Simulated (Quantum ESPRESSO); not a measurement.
# Calculated records

```json
{"subject": "AlN (F-43m): zone-centre phonons", "lattice_ang": [[-2.1688, 0.0, 2.1688], [0.0, 2.1688, 2.1688], [-2.1688, 2.1688, 0.0]], "atoms": [["Al", 0.0, 0.0, 0.0], ["N", 0.75, 0.75, 0.75]], "method": "DFT LDA, scalar-relativistic, plane waves, JTH PAW pseudopotentials", "program": "Quantum ESPRESSO 7.5", "settings_of_one_run": "cutoff 60 Ry, 8×8×8 k-mesh, fixed occupations, response threshold 1.00e-18, field response on, q point (0, 0, 0)", "notes": "These are harmonic frequencies at zero temperature: anharmonic shifts and linewidths and thermal expansion are left out. The structure comes from a database and need not be the phase that is stable at ambient conditions.", "results": {"space_group_after_relaxation": "F-43m", "volume_per_atom": "10.2 Å³", "gap_on_the_k_mesh": "3.24 eV", "highest_optical_zone_centre_mode_no_lo_to_term": "668.4 cm⁻¹", "highest_mode_moved_by_the_lo_to_term": "903.2 cm⁻¹", "mean_high_frequency_dielectric_constant": "4.55", "largest_born_charge_in_size_third_of_the_trace": "2.54 e", "mean_static_dielectric_constant": "8.31", "imaginary_optical_modes_at_the_zone_centre_no_q_mesh_in_this_session": "none"}}
```

Wall times in the study that this comes from, which may hold more runs than are used here (LDA, AlN, 2 atoms, k-mesh 8×8×8), on shared hosts:

| program | run | cutoff | hardware | runs | wall time |
| --- | --- | --- | --- | --- | --- |
| Quantum ESPRESSO's pw.x | SCF | 60 Ry | 4 MPI ranks of Arm Neoverse V1 | 6 | 2.3 to 2.6 s each |
| Quantum ESPRESSO's pw.x | cell relaxation | 72 Ry | 4 MPI ranks of Arm Neoverse V1 | 1 | 6.8 s |
| Quantum ESPRESSO's ph.x | phonons by linear response | 60 Ry | 4 MPI ranks of Arm Neoverse V1 | 5 | 18 to 21 s each |
| Quantum ESPRESSO's dynmat.x | zone-centre modes, IR and Raman | 60 Ry | 1 thread of Arm Neoverse V1 | 2 | 0.45 s each |

Each time is that of one step. Some steps read the files of earlier runs, which need not all be listed here.

[Host names and launcher messages were left out of these logs when they were recorded.]

[Logs are printed without paths, hosts, clocks, repeated set-up lines and the standing remarks that a program may print on its own settings, such as how far it seeks lower states.]

[Hosts, paths, dates, database ids (printed as entryN), source tags and the programs' standing remarks are cut or masked in the printed files.]
